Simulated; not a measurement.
# The hydrogen interstitial H_i (bond centre, by O) in SiO2 (P4_2/mnm) at charge +1, part 2 of 2

Wanted: the geometry of H_i (bond centre, by O) at charge +1 in SiO2 (P4_2/mnm), and the states that it brings. We take a cell of 96 host atoms with 1 H put in.

Plane-wave PAW DFT, r2SCAN; relaxation and single points of a defect supercell at fixed charge in a uniform background.

So far: The starting structure; Geometry, r2SCAN.

### Step 3. Levels and charges at this geometry

Level of this step: plane-wave PAW DFT, r2SCAN; single point of a charged defect supercell on the structure relaxed with r2SCAN; PAW set soft_1.

The relaxed structure is kept and the sampling changed to a 2×2×2 shifted mesh. This run also reports how far each state near the gap is spread.

The sampling is now a 2×2×2 shifted mesh.

The input, qp1.point/input.yaml:

```yaml
crystal:
  checkpoint: "../qp1.relax.run"
  host: checkpoint
total_charge: 1
basis:
  ecutwfc: 500
  xc_grid: 2
hamiltonian:
  xc: r2scan
  pseudopotentials: { kind: paw, paw: { folder: soft_1 } }
kpoints:
  mp_grid: { grid: [2, 2, 2], shift: [0.5, 0.5, 0.5] }
scf:
  occupations: { method: fermi_dirac, width: 0.01 }
  max_iter: 60
output:
  forces: true
  eigenvalues: true
  charged_corrections:
    epsilon: [3.41, 3.41, 3.58]
    static_epsilon: [11.6, 11.6, 9.01]
    defect_position: [0.63901, 0.73599, 0.3125]
  eigenstates: { localisation: true }
  populations: true
  band_densities: [{ bands: [v1, v1] }, { bands: [c1, c1] }]
  write_density: true
  write_potential: true
  volumetric_format: npy
checkpoint:
  read: "../qp1.relax.run"
  write: "../qp1.point.run"
  compress: false
  write_wavefunctions: false
  write_every: 100000
```

On the command line:

```
$ dft run input.yaml --threads 8 --pin off --max-ram 22609MiB --backend cpu --events-out ev --progress --plain --runs-dir out
```

Numbers of over 12 decimals in the logs are rounded to 6 here.

Output:

```text
[...]
crystal.checkpoint: the structure is that of <dir>, a `relax` run, at its step 16: its result, under r2scan at a charge of 1 e; 97 atoms read, 0 with a starting moment; crystal.structure_sha256 for this input is
[...]
Crystal: 97 atoms, lattice volume = 747.688 Å³
Basis set: ecut = 500 eV, 18959 PW (Γ), exchange–correlation on 150×150×180 points (8 copies of the dense FFT grid, shifted against one another)
Bands: 353, of which v1, the nominal top of the filled ones, is band 256 counted from 1 (255 counted from 0)
Symmetry: 1 space group operations
[...]
k-points: 4 of 8 (time reversal used)
[...]
SCF iter   5: F=-56976.234501 eV  HF=-56976.234501 eV  |F-HF|=2.73e-8  |Δ(HF+E_count)|=   1.32e-7  Δρ=2.94e-6  dr2=4.09e-8  dr2_τ=5.75e-9  ethr=1.95e-11  ⟨swp⟩=22.0  Hψ=12698  notcnv=0
SCF 1 converged in 5 iterations: F = -56976.234501 eV  dr2 = 4.09e-8
[...]
SCF converged after 5 iterations
Free energy (F): -56976.234501 eV
[...]
Internal energy: -56976.234501 eV  (E = F + TS)
E sigma→0 (E₀):  -56976.234501 eV
Fermi energy:    13.460388 eV
[...]
--- Forces (eV/Å), atoms counted from 1 ---
  atom   1  Si     0.00042589    -0.00010691    -0.00109752
  atom   2  Si     0.00016800     0.00017971    -0.00084241
  [... 25 atoms left out ...]
  atom  28  Si     0.00069249     0.00235003    -0.00036924
  [... 45 atoms left out ...]
  atom  74  Si    -0.00135448    -0.00074424    -0.00036558
  [... 3 atoms left out ...]
  atom  78  O     -0.02526560    -0.02446206    -0.00140929
  [... 1 atom left out ...]
  atom  80  O      0.01994123     0.01778963     0.00444526
  atom  81  O      0.01412363    -0.03061684    -0.00489566
  atom  82  O      0.02563309    -0.02476098     0.00176241
  atom  83  O     -0.02633902     0.02771410    -0.00049300
  atom  84  O     -0.02565073     0.02537444     0.00071436
  atom  85  Si     0.00076166    -0.00067723     0.00390522
  [... 11 atoms left out ...]
  atom  97  H      0.00667569     0.00599617    -0.00184644
  max |Σ_I F_I| component: 8.38e-3 eV/Å
[...]
F Makov-Payne    = n/a  (the rows are of the electrons' constant alone; dft place-levels tells what screens the charge)
[...]
--- Band table (eV) ---
[...]
[... further k-points left out ...]
--- Löwdin populations: 97 sites ---
  site symbol       q [e]
     0     Si      2.3319
     1     Si      2.3294
  [... 25 atoms left out ...]
    27     Si      2.3294
  [... 45 atoms left out ...]
    73     Si      2.3339
  [... 3 atoms left out ...]
    77      O      6.7432
  [... 1 atom left out ...]
    79      O      6.7314
    80      O      6.5936
    81      O      6.7315
    82      O      6.7240
    83      O      6.7249
    84     Si      2.3339
  [... 11 atoms left out ...]
    96      H      0.5950
  spilling = 0.011831 (of n_electrons = 512.000000)
--- Band densities, each state counted as filled ---
  window                                       electrons  max residual (eV)  cut levels
  bands: [v1, v1]                               2.000000             2.2e-9           0
  bands: [c1, c1]                               2.000000             4.1e-4           0
```

It took 80 s on 8 threads of Arm Neoverse V2, shared host; peak memory 6.1 GiB; 10 min of CPU time.

The column dr2 measures how far the density is from self-consistency, as an energy; F and HF (Harris–Foulkes) agree once it is small.

Under r2SCAN at a 2×2×2 shifted mesh the largest force component on this structure is 0.03 eV/Å.

From eigenstates.tsv, first k-point; energies on the run's zero. The participation number counts the atoms that a state is spread over, of 97; bands count from 0.

```csv
spin,band,energy (eV),occupation,participation,largest share on,share
both,250,9.098,2.00,45.4,O5,0.06
both,251,9.156,2.00,55.7,O65,0.03
both,252,9.244,2.00,45.9,O93,0.04
both,253,9.272,2.00,48.2,O69,0.04
both,254,9.452,2.00,61.0,O72,0.03
both,255,9.989,2.00,62.4,O21,0.02
both,256,16.932,0.00,87.4,Si28,0.02
both,257,18.122,0.00,85.0,Si85,0.03
both,258,18.322,0.00,32.3,Si28,0.12
both,259,18.424,0.00,58.6,Si85,0.06
both,260,18.484,0.00,59.0,Si4,0.06
```

Under r2SCAN at the first k-point of a 2×2×2 shifted mesh, the highest filled state is spread over 62 of 97 atoms, and the lowest empty one, 6.94 eV above it, is spread over 87 of 97 atoms.

Löwdin populations of the atoms near the centre, and their excess over far atoms of the same element, which can also hold differences between inequivalent host sites (the log counts sites from 0):

```csv
atom,distance from the centre (Å),electrons,excess
O81,0.89,6.594,-0.136
Si74,0.98,2.334,0.000
H97,1.48,0.595,-
O83,1.85,6.724,-0.006
O80,1.99,6.731,0.001
O78,2.01,6.743,0.013
O82,2.07,6.732,0.001
Si85,2.15,2.334,0.000
```

Smooth density of the highest filled band in the ac plane at fractional y = 0.736, through the centre, with atoms of Si and O and H within 0.45 Å of it.

Ten steps, logarithmic in the rise over the least value, from '0' (0.000 Å⁻³) to '9' (0.058 Å⁻³), each cell a mean:
```
3201453110002442024532100024
8631367863002686313788731025
9974135897302499741359973125
9964200366412599631003664126
6763000012210257730000122002
2343100000000013431000000111
2100000000023310000000001354
5200221000014641012210001257
5310255430134553114665411466
5200135874114541002468851256
3210000475301231000004763013
1100100023210011001000232101
3100231100000011012320000013
7530145652000122002456410015
8862014775200232100137751014
8852100244210033100002542015
5763000001100000000000011002
1232100000121000000000001111
2000100000145420011000001344
5201331000125752013310001257
5301466641146742013566411466
6200257995225763001368841257
4310000587411343100003652013
1101110034310111012100121001
```
Columns run along a (9.9 Å), rows up along c (11.8 Å). Atoms in or near the plane, at fractional coordinates: Si at (0.25, 0.25), O at (0.25, 0.40), O at (0.25, 0.09), O at (0.03, 0.37), O at (0.47, 0.12), Si at (0.25, 0.75), O at (0.25, 0.90), O at (0.25, 0.59), O at (0.03, 0.87), O at (0.47, 0.62), Si at (0.76, 0.24), O at (0.75, 0.40), O at (0.75, 0.10), O at (0.53, 0.39) and more.

Smooth density of the lowest empty band in the ac plane at fractional y = 0.736, through the centre, with atoms of Si and O and H within 0.45 Å of it.

Values in units of 1e-2 Å⁻³, 13 rows by 16 columns, each cell a mean:
```
0.1 0.0 0.0 0.7 0.6 0.2 0.2 0.1 0.1 0.0 0.1 0.8 0.8 0.3 0.2 0.1
1.6 0.6 0.1 0.4 1.0 0.2 0.1 0.1 1.2 0.5 0.2 0.4 1.0 0.2 0.1 0.2
0.3 0.4 0.3 0.6 0.5 0.2 0.0 0.0 0.2 0.3 0.2 0.6 0.5 0.2 0.0 0.0
0.0 0.1 0.3 0.8 0.8 0.6 0.1 0.1 0.0 0.0 0.1 0.5 0.7 0.5 0.1 0.1
0.3 0.2 0.1 0.6 0.7 0.3 0.2 1.1 0.3 0.2 0.1 0.7 0.5 0.3 0.1 0.9
0.1 0.3 0.4 0.7 2.8 0.5 0.0 0.1 0.2 0.4 0.6 0.7 1.6 0.2 0.0 0.1
0.0 0.1 0.1 0.3 0.2 0.3 0.3 0.1 0.1 0.2 0.2 0.3 0.2 0.2 0.1 0.0
0.9 0.1 0.1 0.9 2.6 0.5 0.5 0.5 2.2 0.4 0.2 1.7 2.0 0.3 0.2 0.2
1.2 0.7 0.3 0.6 0.5 0.2 0.1 0.1 2.9 1.6 0.9 1.4 0.8 0.2 0.1 0.1
0.0 0.0 0.2 0.5 0.6 0.4 0.0 0.0 0.0 0.1 0.8 1.8 1.2 0.7 0.1 0.0
0.1 0.1 0.1 0.3 0.4 0.4 0.1 0.6 0.1 0.1 0.1 0.6 0.7 0.6 0.2 0.7
0.2 0.3 0.2 0.9 1.1 0.1 0.0 0.3 0.2 0.3 0.3 1.3 1.8 0.2 0.1 0.4
0.0 0.2 0.3 0.2 0.3 0.1 0.0 0.0 0.0 0.2 0.3 0.2 0.4 0.1 0.0 0.0
```
Columns run along a (9.9 Å), rows up along c (11.8 Å). Atoms in or near the plane, at fractional coordinates: Si at (0.25, 0.25), O at (0.25, 0.40), O at (0.25, 0.09), O at (0.03, 0.37), O at (0.47, 0.12), Si at (0.25, 0.75), O at (0.25, 0.90), O at (0.25, 0.59), O at (0.03, 0.87), O at (0.47, 0.62), Si at (0.76, 0.24), O at (0.75, 0.40), O at (0.75, 0.10), O at (0.53, 0.39) and more.

Valence density in the ac plane at fractional y = 0.736, through the centre, with atoms of Si and O and H within 0.45 Å of it. It is the smooth field of the valence electrons, not physical close to the nuclei.

Ten even steps from '0' (0.1 e/Å³) to '9' (7.0 e/Å³), each cell a mean:
```
0000022100000000001231000000
2100037730001221000387300012
8720014862001387200148620014
6851001231000158520012210001
0221000000000002211000000000
0000000000000000000000000000
0000000000010000000000000110
1000011000123310000111001243
4100136410014741001365100136
3100027951001332000279610002
0000001341000000000013420000
0000000000000000000000000000
0000122100000121000221000000
2100037730001342000377300012
8620014861000398300148720014
6852001221000047520012310001
0221000000000001110000000000
0000000000000000000000000000
0000000000011000000000000110
1000011100124310000111001243
4100136510013641001475200136
3200027961000231000279510002
0000001342000000000013310000
0000000010000000000000000000
```
Columns run along a (9.9 Å), rows up along c (11.8 Å). Atoms in or near the plane, at fractional coordinates: Si at (0.25, 0.25), O at (0.25, 0.40), O at (0.25, 0.09), O at (0.03, 0.37), O at (0.47, 0.12), Si at (0.25, 0.75), O at (0.25, 0.90), O at (0.25, 0.59), O at (0.03, 0.87), O at (0.47, 0.62), Si at (0.76, 0.24), O at (0.75, 0.40), O at (0.75, 0.10), O at (0.53, 0.39) and more.

From the caveats of place-levels on the r2SCAN run of this state at a 2×2×2 shifted mesh, each cut to its opening words:

- charge +1: it parts from the run at its places by a charge that spreads by about 2.9 Å along one vector (1.4 Å or more is wide), by its potential at epsilon [3.41, 3.41, [...]
- charge +1: its displacements don't fall off away from the defect: farther atoms stand 0.014 Å off the host's places

### Step 4. Summary of results

| Property | Result |
| --- | --- |
| charge | +1 |
| total moment | none, the run has no spin polarisation |
| energy gained in the first finished relaxation of this state as set up | 15.50 eV, from the start as set up |
| largest displacement from the places given at the start | 1.48 Å |
| neighbours of H97 | O 0.99, O 1.84, O 2.01, O 2.01, O 2.13, O 2.13, Si 2.16 Å |
| highest filled state at the first k-point | spread over 62 of 97 atoms |
| lowest empty state at the first k-point | 6.94 eV above it, spread over 87 of 97 atoms |

What this shows: At charge +1 the cell relaxes by 15.50 eV from its start (a figure that depends in part on that start) in its first finished relaxation; after the last one (r2SCAN) atoms stand up to 1.48 Å from the places given at the start; at the first k-point the highest filled state is spread over 62 of 97 atoms and the lowest empty one lies 6.94 eV above it. place-levels (r2SCAN) holds charge +1 at 0 μB, and puts (+1/0) at 5.87 eV (no change of the lowest state) above the valence top, with a gap of 6.53 eV. The energy fell by 15.503 eV from the randomly displaced start; against the sites as typed, H97 ends farthest off, by 1.48 Å, once the mean shift is taken out. H97 ends 1.48 Å from where it was put, so the defect's name tells the start alone. Against a neutral run at the same places, place-levels reads the difference in charge as wide (2.88 Å where it is widest against the cell, wide from 1.37 Å); the carrier so read can be that of either run. Limits: r2SCAN makes the gap too small and tends to spread out bound carriers.

[Logs are printed without paths, hosts, clocks, repeated set-up lines and the standing remarks that a program may print on its own settings, such as how far it seeks lower states.]

[Hosts, paths, dates, database ids (printed as entryN), source tags and the programs' standing remarks are cut or masked in the printed files.]

[A defect's name tells the site on which it was built; relaxed atoms can leave that site.]

[For some hosts the program warned that the k-mesh of the response run may be too coarse for force constants and the static dielectric constant; such warnings are not shown here.]
